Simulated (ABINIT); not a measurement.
CsGeCl3 (R3m), treated twice.

Symmetry: R3m, No. 160, trigonal system. Conventional cell: a = 7.694 Å, b = 7.694 Å, c = 9.535 Å, α = 90.00°, β = 90.00°, γ = 120.00°. Cs has 12 Cl at 3.86 to 3.90 Å nearest. Ge has 3 Cl at 2.37 Å nearest. Nearest to Cl lie 2 Ge at 2.37 to 3.10 Å and 4 Cs at 3.86 to 3.90 Å. Farther neighbours and most contacts between anions are not listed.

```xyz
5
Lattice="3.8468 2.2210 3.1783 -3.8468 2.2210 3.1783 0.0000 -4.4419 3.1783" Properties=species:S:1:pos:R:3 pbc="T T T"
Cs    0.0000    0.0000    9.5197
Ge    0.0000    0.0000    4.9156
Cl    0.0000   -2.0074    6.1725
Cl   -1.7385    1.0037    6.1725
Cl    1.7385    1.0037    6.1725
```

The cell and positions are those that the Materials Project relaxed with its own functionals (PBE, PBE+U or r2SCAN), kept fixed. Spin-orbit coupling is left out unless a run names it.

The first (ABINIT, G0W0 on LDA, norm-conserving files, 2×2×2 mesh, 176 bands, screening to 130.6 eV, Godby-Needs plasmon pole) moved the gap on the mesh from 1.98 eV to 3.62 eV.

**Question.** What gap does the second give (ABINIT, evGW on LDA, norm-conserving files, 2×2×2 mesh, 176 bands, screening to 130.6 eV, Godby-Needs plasmon pole, carried to self-consistency)?

4.24 eV, that is +0.62 eV from the first. Updating W too weakens the screening and widens the gap further.

The 2×2×2 mesh is coarse for this cell, which bears on the long-range parts of exchange and screening.

In the updated screening the q = 0 part is built from Kohn-Sham bands under a rigid shift, the other q from the quasiparticle levels.

Wall times in the study that this comes from, which may hold more runs than are used here (ABINIT, LDA, CsGeCl3, 5 atoms, cutoff 56 Ha), all on 8 MPI ranks of Arm Neoverse V2, shared host:

| run | k-mesh | bands | screening cutoff | frequencies | runs | wall time |
| --- | --- | --- | --- | --- | --- | --- |
| SCF | 4×4×4 | – | – | – | 1 | 90 s |
| states at fixed density | 2×2×2 | 192 | – | – | 1 | 2.7 min |
| screening | 2×2×2 | 176 | 4.8 Ha | plasmon pole | 1 | 53 s |
| G0W0 self-energy | 2×2×2 | 176 | 4.8 Ha | plasmon pole | 1 | 15 s |
| screening, one cycle | 2×2×2 | 176 | 4.8 Ha | plasmon pole | 6 | 16 to 38 s each |
| evGW self-energy, one cycle | 2×2×2 | 176 | 4.8 Ha | plasmon pole | 3 | 2 to 2.1 min each |

Each time is that of one step. Some steps read the files of earlier runs, which need not all be listed here.

[Paths, hosts, dates, memory and timing lines, banners, echoed tables and standing remarks are left out of the program output.]

[Logs are printed without paths, hosts, clocks, repeated set-up lines and the standing remarks that a program may print on its own settings, such as how far it seeks lower states.]

[Runs of the session that timed out or met a known fault of the program may be left out.]

[Hosts, paths, dates, database ids (printed as entryN), source tags and the programs' standing remarks are cut or masked in the printed files.]

[G0W0 gaps are taken among the corrected bands and points alone; a level outside them can change the order at an edge.]

[Where the unnamed code stands beside ABINIT at settings called matched, ABINIT's density can come from a denser mesh and the files from another edition; pairs whose starting gaps differed by over 0.03 eV were left out, so agreement reads better than it is.]
